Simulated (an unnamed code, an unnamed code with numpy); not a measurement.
# Calculated records

## InP: band edges, effective masses and transport

Symmetry: F-43m, No. 216, cubic system. The conventional cell has a = 5.861 Å, b = 5.861 Å, c = 5.861 Å, α = 90.00°, β = 90.00°, γ = 90.00°. Nearest to In lie 4 P at 2.54 Å. Nearest to P lie 4 In at 2.54 Å. Farther neighbours are not listed.

```yaml
method: DFT LDA, scalar-relativistic, plane waves, norm-conserving pseudopotentials
program: the unnamed code and the unnamed code with numpy post-processing
settings_of_one_run: cutoff 952.399 eV, 10×10×10 k-mesh, Gaussian occupations, smearing width 0.01 eV, PAW set nc
cost: 4 runs, 91 s in all on 4 threads of Intel Xeon at 2.50GHz (Skylake/Cascade Lake), shared host (the runs of this entry)
notes: The database entry behind the starting cell differs from later determinations by our own check (0.1 to 0.3 % short, probably kX units). The valence top is 3-fold degenerate, so holes have several branches whose masses depend on direction. Spin–orbit coupling, left out here, would split a branch off, which lowers the hole density of states and the p-type Seebeck coefficient. At 300 K and 1e18 cm⁻³ the holes give a Lorenz number of 2.25e-8 V²/K², against 1.86e-8 for one parabolic band: non-parabolic or further bands raise it, and so does an edge that the interpolation resolves poorly, so the value is rough. Semilocal functionals usually give gaps that are too small, and light masses that are too light along with them. Spin–orbit coupling is left out, which can shift and split bands of the heavier elements. The cell is held at the given size, where this functional leaves a pressure of -1.3 GPa; gaps, masses and elastic constants belong to that cell.
gap: 0.487 eV, direct
valence_band_maximum: Γ
conduction_band_minimum: Γ
electron_masses_m: 0.0389, 0.0389, 0.0389
hole_masses_along_100_from_the_top_branch_down_m: 0.421, 0.421, 0.0388
hole_masses_along_111_from_the_top_branch_down_m: 0.951, 0.951, 0.0352
seebeck_coefficient_at_300_k_p_type_1e19_cm_minus3_x_y_z: 351, 351, 351 µV/K
```

InP has a direct gap of 0.49 eV at this level, from Γ to Γ, with conductivity masses of 0.039 mₑ (from the curvature) for electrons and 0.53 mₑ (thermal average) for holes. The conduction valley is nearly isotropic.

[Launcher and loader lines and one remark on files are left out of these logs.]

[Logs are printed without paths, hosts, clocks, repeated set-up lines and the standing remarks that a program may print on its own settings, such as how far it seeks lower states.]

[Hosts, paths, dates, database ids (printed as entryN), source tags and the programs' standing remarks are cut or masked in the printed files.]
